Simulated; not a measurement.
# Optical response of Be2C

What colour and refractive index does Be2C have at this level of theory? The cell comes from an older database entry, whose edges can differ from later determinations, mostly by under a per cent.

Program: an electronic-structure code. Level of theory: DFT, PBE, plane-wave PAW, default files, scalar-relativistic, independent-particle optical response without local fields. Results are calculated unless marked as measured.

Most raw output is cut from this account.

The database entry behind the starting cell differs from later determinations by our own check (0.1 to 0.3 % short, probably kX units), so it need not match the best structure at ambient conditions.

### Step 1. Starting point

The structure is cubic, space group Fm-3m (No. 225). The conventional cell has a = 4.330 Å, b = 4.330 Å, c = 4.330 Å, α = 90.00°, β = 90.00°, γ = 90.00°. Nearest to C lie 8 Be at 1.87 Å. Nearest to Be lie 4 C at 1.87 Å. Farther neighbours are not listed.

### Step 2. Ground state and bands

The self-consistent density comes first; it also tells whether there is a gap, which decides the occupations and the need for a Drude term.

This step: DFT, PBE, plane-wave PAW, default files, scalar-relativistic, ground state.

input.yaml

```yaml
crystal:
  lattice:
    - [0.0, 2.165, 2.165]
    - [2.165, 0.0, 2.165]
    - [2.165, 2.165, 0.0]
  atoms:
    - { symbol: C, position: [0.0, 0.0, 0.0] }
    - { symbol: Be, position: [0.75, 0.75, 0.75] }
    - { symbol: Be, position: [0.25, 0.25, 0.25] }
kpoints:
  mp_grid: { grid: [9, 9, 9] }
  band_path:
    path:
      - [[0.0, 0.0, 0.0], [0.5, 0.0, 0.5], [0.5, 0.25, 0.75], [0.375, 0.375, 0.75], [0.0, 0.0, 0.0], [0.5, 0.5, 0.5], [0.625, 0.25, 0.625], [0.5, 0.25, 0.75], [0.5, 0.5, 0.5], [0.375, 0.375, 0.75]]
      - [[0.625, 0.25, 0.625], [0.5, 0.0, 0.5]]
    npoints: 7
scf:
  occupations: { method: fermi_dirac, width: 0.05 }
  n_extra_bands: 7
hamiltonian:
  xc: pbe
  pseudopotentials: { kind: paw }
output:
  forces: true
  stress: true
  populations: true
  write_bands: true
```

Started as:

```console
$ dft run input.yaml --threads 2 --pin off --max-ram 5120MiB --backend cpu --events-out ev --progress --plain --runs-dir out
```

It took 0.82 s on 2 threads of Arm Neoverse V1, shared host; peak memory 0.21 GiB.

This step gave:

```
free energy                  : -437.1721 eV
Fermi energy                 : 10.22 eV
gap by band count            : 1.314 eV
electrons                    : 8
symmetry operations          : 48
pressure                     : -0.2218 GPa
volume                       : 20.30 Å³
gap on the path              : 1.170 eV
least direct gap on the path : 4.135 eV
```

There is a gap, 1.17 eV on the path, so no carriers' term is needed. The cell is left with a pressure of -0.2 GPa, as it stands unrelaxed at this level.

The electronic bands at the labelled points (eV, zero at the Fermi level; v1 is the highest filled band, c1 the lowest empty one):

| point | v4 | v3 | v2 | v1 | c1 | c2 | c3 | c4 |
| --- | --- | --- | --- | --- | --- | --- | --- | --- |
| Γ | -15.67 | -0.64 | -0.64 | -0.64 | 3.50 | 3.50 | 3.50 | 6.10 |
| 0.43 of the way | -14.71 | -3.28 | -3.28 | -3.13 | 4.09 | 4.34 | 7.04 | 7.04 |
| X | -12.06 | -7.41 | -5.36 | -5.36 | 0.53 | 5.09 | 12.61 | 12.61 |
| 0.43 of the way | -11.94 | -7.24 | -6.04 | -5.66 | 1.90 | 5.87 | 11.02 | 12.84 |
| W | -11.73 | -6.89 | -6.54 | -6.54 | 5.08 | 7.49 | 8.88 | 8.88 |
| 0.43 of the way | -11.81 | -7.25 | -6.80 | -5.57 | 4.00 | 7.86 | 8.63 | 10.31 |
| K | -11.90 | -7.48 | -6.92 | -4.62 | 2.67 | 7.65 | 10.91 | 10.94 |
| 0.43 of the way | -13.81 | -6.39 | -4.77 | -2.14 | 4.99 | 6.27 | 7.41 | 8.31 |
| Γ | -15.67 | -0.64 | -0.64 | -0.64 | 3.50 | 3.50 | 3.50 | 6.10 |
| 0.43 of the way | -14.94 | -4.63 | -1.61 | -1.61 | 4.75 | 4.75 | 5.31 | 7.63 |
| L | -12.81 | -9.36 | -2.47 | -2.47 | 4.38 | 4.38 | 6.36 | 9.18 |
| 0.43 of the way | -12.55 | -8.98 | -4.07 | -3.26 | 4.01 | 6.10 | 7.65 | 9.93 |
| U | -11.90 | -7.48 | -6.92 | -4.62 | 2.67 | 7.65 | 10.91 | 10.94 |
| 0.57 of the way | -11.81 | -7.25 | -6.80 | -5.57 | 4.00 | 7.86 | 8.63 | 10.31 |
| W | -11.73 | -6.89 | -6.54 | -6.54 | 5.08 | 7.49 | 8.88 | 8.88 |
| 0.57 of the way | -12.46 | -8.85 | -4.32 | -3.66 | 4.45 | 5.71 | 8.41 | 10.01 |
| L | -12.81 | -9.36 | -2.47 | -2.47 | 4.38 | 4.38 | 6.36 | 9.18 |
| 0.57 of the way | -12.36 | -8.69 | -4.94 | -3.67 | 3.70 | 7.22 | 8.47 | 9.85 |
| K | -11.90 | -7.48 | -6.92 | -4.62 | 2.67 | 7.65 | 10.91 | 10.94 |
| jump to U | -11.90 | -7.48 | -6.92 | -4.62 | 2.67 | 7.65 | 10.91 | 10.94 |
| 0.43 of the way | -11.96 | -7.25 | -6.38 | -5.12 | 1.58 | 5.87 | 11.95 | 11.98 |
| X | -12.06 | -7.41 | -5.36 | -5.36 | 0.53 | 5.09 | 12.61 | 12.61 |

### Step 3. Spectrum

With the density converged, the vertical transitions are summed over the zone.

This step: DFT, PBE, plane-wave PAW, default files, scalar-relativistic, independent-particle optical response without local fields.

input.yaml, the sections that differ from step 2:

```yaml
kpoints:
  mp_grid: { grid: [9, 9, 9] }
scf:
  occupations: { method: fixed }
output:
  optics:
    e_range: [0, 20]
    de: 0.05
    sigma: 0.1
    nscf_kmesh: { grid: [12, 12, 12] }
    bands: auto
# crystal, hamiltonian: as in step 2
```

The job ended after 6.7 s (2 threads; peak memory 0.48 GiB; 12 s of CPU time).

Read-outs, printed or worked out from the files:

- electronic dielectric constant ε∞, mean over x, y and z (by symmetry where fewer were run): 7.245
- absorption onset, first axis (α over 10⁴ cm⁻¹, or the direct gap if that lies higher): 4.135 eV
- main peak of Im epsilon, first axis: 7.383 eV
- least direct gap on the mesh: 4.135 eV
- bands summed: 23
- spectra valid up to: 42.17 eV
- program's estimate of the k-sum error in Im epsilon: 0.09 %
- electrons in the f-sum: 7.421

Table of Im ε, any direction by photon energy; read off at these points:

| photon energy (eV) | Im ε, any direction |
| --- | --- |
| 3.50 | 0 |
| 4.00 | 0.0148 |
| 4.50 | 2.02 |
| 5.00 | 2.85 |
| 5.50 | 3.50 |
| 6.00 | 5.62 |
| 6.50 | 9.84 |
| 7.00 | 23.3 |
| 7.40 | 36.6 |
| 7.50 | 30.7 |
| 8.00 | 14.8 |
| 8.50 | 10.7 |
| 9.00 | 8.76 |
| 9.50 | 6.86 |
| 10.00 | 5.74 |
| 10.50 | 5.31 |
| 11.00 | 4.30 |
| 11.50 | 3.49 |
| 12.00 | 2.85 |
| 12.50 | 2.38 |
| 13.00 | 2.05 |
| 13.50 | 1.65 |
| 14.00 | 1.41 |
| 14.50 | 1.24 |
| 15.00 | 1.09 |
| 15.50 | 0.952 |
| 16.00 | 0.784 |
| 16.50 | 0.696 |
| 17.00 | 0.633 |
| 17.50 | 0.553 |
| 18.00 | 0.481 |
| 18.50 | 0.456 |
| 19.00 | 0.355 |
| 19.50 | 0.329 |
| 20.00 | 0.304 |

The Re ε, any direction by photon energy:

| photon energy (eV) | Re ε, any direction |
| --- | --- |
| 0.0 | 7.25 |
| 0.5 | 7.27 |
| 1.0 | 7.36 |
| 1.5 | 7.52 |
| 2.0 | 7.75 |
| 2.5 | 8.08 |
| 3.0 | 8.56 |
| 3.5 | 9.28 |
| 4.0 | 10.7 |
| 4.5 | 11.7 |
| 5.0 | 12.0 |
| 5.5 | 13.1 |
| 6.0 | 16.2 |
| 6.5 | 18.8 |
| 7.0 | 18.2 |
| 7.5 | -7.12 |
| 8.0 | -6.9 |
| 8.5 | -5.79 |
| 9.0 | -5.35 |
| 9.5 | -4.86 |
| 10.0 | -4.20 |
| 10.5 | -3.92 |
| 11.0 | -3.92 |
| 11.5 | -3.79 |
| 12.0 | -3.36 |
| 12.5 | -2.96 |
| 13.0 | -2.71 |
| 13.5 | -2.42 |
| 14.0 | -2.11 |
| 14.5 | -1.85 |
| 15.0 | -1.65 |
| 15.5 | -1.51 |
| 16.0 | -1.31 |
| 16.5 | -1.12 |
| 17.0 | -0.984 |
| 17.5 | -0.855 |
| 18.0 | -0.717 |
| 18.5 | -0.612 |
| 19.0 | -0.537 |
| 19.5 | -0.381 |
| 20.0 | -0.288 |

Values under 1 per cm are given as 1. The absorption coefficient, any direction by photon energy:

| photon energy (eV) | absorption coefficient, any direction (1/cm) |
| --- | --- |
| 0.000 | 1 |
| 0.500 | 1 |
| 1.000 | 1 |
| 1.500 | 1 |
| 2.000 | 1 |
| 2.500 | 1 |
| 3.000 | 1 |
| 3.500 | 1 |
| 4.000 | 920 |
| 4.500 | 1.3e5 |
| 5.000 | 2.1e5 |
| 5.500 | 2.7e5 |
| 6.000 | 4.2e5 |
| 6.500 | 7.2e5 |
| 7.000 | 1.7e6 |
| 7.500 | 3.3e6 |
| 8.000 | 2.8e6 |
| 8.500 | 2.6e6 |
| 9.000 | 2.5e6 |
| 9.500 | 2.5e6 |
| 10.000 | 2.4e6 |
| 10.500 | 2.4e6 |
| 11.000 | 2.5e6 |
| 11.500 | 2.5e6 |
| 12.000 | 2.4e6 |
| 12.500 | 2.3e6 |
| 13.000 | 2.3e6 |
| 13.500 | 2.2e6 |
| 14.000 | 2.2e6 |
| 14.500 | 2.1e6 |
| 15.000 | 2.0e6 |
| 15.500 | 2.0e6 |
| 16.000 | 1.9e6 |
| 16.500 | 1.8e6 |
| 17.000 | 1.8e6 |
| 17.500 | 1.7e6 |
| 18.000 | 1.6e6 |
| 18.500 | 1.6e6 |
| 19.000 | 1.5e6 |
| 19.500 | 1.3e6 |
| 20.000 | 1.2e6 |

Table of loss function −Im 1/ε at q → 0, any direction by energy loss; read off at these points:

energy loss (eV), loss function −Im 1/ε at q → 0, any direction and a bar:
```
        4       0.00 
        5       0.02 
        6       0.02 
        7       0.03 
        8       0.06 #
        9       0.08 #
       10       0.11 ##
       11       0.13 ##
       12       0.15 ###
       13       0.18 ###
       14       0.22 ####
       15       0.28 #####
       16       0.34 ######
       17       0.46 ########
       18       0.65 ###########
       19       0.86 ###############
       20       1.74 ##############################
```

Table of refractive index n and extinction k by photon energy:

| photon energy (eV) | n | k |
| --- | --- | --- |
| 0.0 | 2.69 | 0 |
| 0.5 | 2.70 | 0 |
| 1.0 | 2.71 | 0 |
| 1.5 | 2.74 | 0 |
| 2.0 | 2.78 | 0 |
| 2.5 | 2.84 | 0 |
| 3.0 | 2.93 | 0 |
| 3.5 | 3.05 | 0 |
| 4.0 | 3.27 | 0.00227 |
| 4.5 | 3.44 | 0.294 |
| 5.0 | 3.49 | 0.408 |
| 5.5 | 3.66 | 0.478 |
| 6.0 | 4.08 | 0.689 |
| 6.5 | 4.47 | 1.10 |
| 7.0 | 4.89 | 2.38 |
| 7.5 | 3.49 | 4.39 |
| 8.0 | 2.17 | 3.41 |
| 8.5 | 1.79 | 3.00 |
| 9.0 | 1.57 | 2.79 |
| 9.5 | 1.33 | 2.58 |
| 10.0 | 1.21 | 2.38 |
| 10.5 | 1.16 | 2.29 |
| 11.0 | 0.975 | 2.21 |
| 11.5 | 0.826 | 2.11 |
| 12.0 | 0.723 | 1.97 |
| 12.5 | 0.647 | 1.84 |
| 13.0 | 0.585 | 1.75 |
| 13.5 | 0.504 | 1.64 |
| 14.0 | 0.462 | 1.53 |
| 14.5 | 0.434 | 1.43 |
| 15.0 | 0.406 | 1.35 |
| 15.5 | 0.371 | 1.28 |
| 16.0 | 0.329 | 1.19 |
| 16.5 | 0.316 | 1.10 |
| 17.0 | 0.305 | 1.04 |
| 17.5 | 0.285 | 0.968 |
| 18.0 | 0.271 | 0.889 |
| 18.5 | 0.275 | 0.830 |
| 19.0 | 0.231 | 0.768 |
| 19.5 | 0.247 | 0.665 |
| 20.0 | 0.256 | 0.594 |

From ε follow the optical constants at some laser and lamp lines:

| wavelength (nm) | n | k | R (%) | 1/α |
| --- | --- | --- | --- | --- |
| 1550 | 2.71 | 0.000 | 21.2 | over 1 mm |
| 633 | 2.78 | 0.000 | 22.2 | over 1 mm |
| 532 | 2.82 | 0.000 | 22.7 | over 1 mm |
| 450 | 2.88 | 0.000 | 23.5 | over 1 mm |
| 405 | 2.94 | 0.000 | 24.2 | over 1 mm |
| 365 | 3.02 | 0.000 | 25.2 | over 1 mm |
| 193 | 4.38 | 1.026 | 41.6 | 15 nm |

Rows near the edge hang on the gap, which this functional as a rule makes too small, and phonon-assisted absorption is left out.

A film 1 µm thick would pass 63 % of daylight and look colourless, dimmed by reflection in transmission (x = 0.315, y = 0.331).

The f-sum over the summed bands holds 7.4 of the cell's 8 electrons outside the frozen cores. Up to 20 eV the strength has a mean oscillator energy of 8.3 eV, close to the main peak.

### Step 4. Static response with local fields

Perturbation theory gives the static response with local fields and the functional's kernel, and it needs no empty bands.

This step: DFT, PBE, plane-wave PAW, default files, scalar-relativistic, static field response by perturbation theory with local fields.

input.yaml, as its differences from that of step 3:

```diff
@@ -16,8 +16,2 @@
   pseudopotentials: { kind: paw }
-output:
-  optics:
-    e_range: [0, 20]
-    de: 0.05
-    sigma: 0.1
-    nscf_kmesh: { grid: [12, 12, 12] }
-    bands: auto
+dielectric: {}
```

Wall time 9.5 s (2 threads); peak memory 0.34 GiB.

This step gave:

* electronic dielectric constant ε∞, mean over x, y and z (by symmetry where fewer were run): 6.981

ε∞ with local fields:

```
6.98 0.00 0.00
0.00 6.98 0.00
0.00 0.00 6.98
```

Diagonal elements. Born, by row:

| atom | Z*xx (e) | Z*yy (e) | Z*zz (e) |
| --- | --- | --- | --- |
| C1 | -3.082 | -3.082 | -3.082 |
| Be2 | 1.541 | 1.541 | 1.541 |
| Be3 | 1.541 | 1.541 | 1.541 |

Mean Born charges are C -3.08 and Be +1.54, against formal valences of -4 and +2. They fall short of the ionic values, as in covalent bonds.

### Step 5. Outcome

| Property | Result |
| --- | --- |
| gap on the path | 1.17 eV |
| least direct gap on the path | 4.14 eV |
| electronic dielectric constant ε∞, mean over x, y and z (by symmetry where fewer were run) (independent particles) | 7.25 |
| absorption onset, first axis (α over 10⁴ cm⁻¹, or the direct gap if that lies higher) | 4.14 eV |
| main peak of Im epsilon, first axis | 7.38 eV |
| electronic dielectric constant ε∞, mean over x, y and z (by symmetry where fewer were run) (static response with local fields) | 6.98 |

What this shows: At this level (PBE, independent particles) Be2C has ε∞ = 7.25 (6.98 with local fields) and n = 2.71 at 1550 nm; absorption sets in near 4.1 eV, and Im ε peaks at 7.4 eV. The gap is indirect (1.17 eV), so absorption without phonons can begin only at the direct gap of 4.14 eV. Lines 0.1 eV wide carry a tail of absorption under the direct gap, past the threshold already at 4.08 eV. Absorption passes 10⁴ cm⁻¹ from the direct gap on, 4.14 eV, in the ultraviolet, so the visible is passed, but for phonon-assisted absorption over the indirect gap, which is left out. The f-sum over the summed bands holds 7.4 of the cell's 8 electrons outside the frozen cores. Up to 20 eV the strength has a mean oscillator energy of 8.3 eV, close to the main peak. A film 1 µm thick would pass 63 % of daylight and look colourless, dimmed by reflection in transmission (x = 0.315, y = 0.331). With local fields and the functional's kernel the static response is 6.98 against 7.25 for independent particles (-4 %). In the base spectrum excitons and phonon-assisted transitions are missing, and so are local fields; PBE gaps are as a rule too small, which pulls the onset down and ε∞ up. In the base run ε includes the program's bounded estimate of what the bands above those summed add. Besides steps told in other documents, this task had 1 step that ran out of time; those not told in a step above aren't shown.

[Logs are printed without paths, hosts, clocks, repeated set-up lines and the standing remarks that a program may print on its own settings, such as how far it seeks lower states.]

[Hosts, paths, dates, database ids (printed as entryN), source tags and the programs' standing remarks are cut or masked in the printed files.]
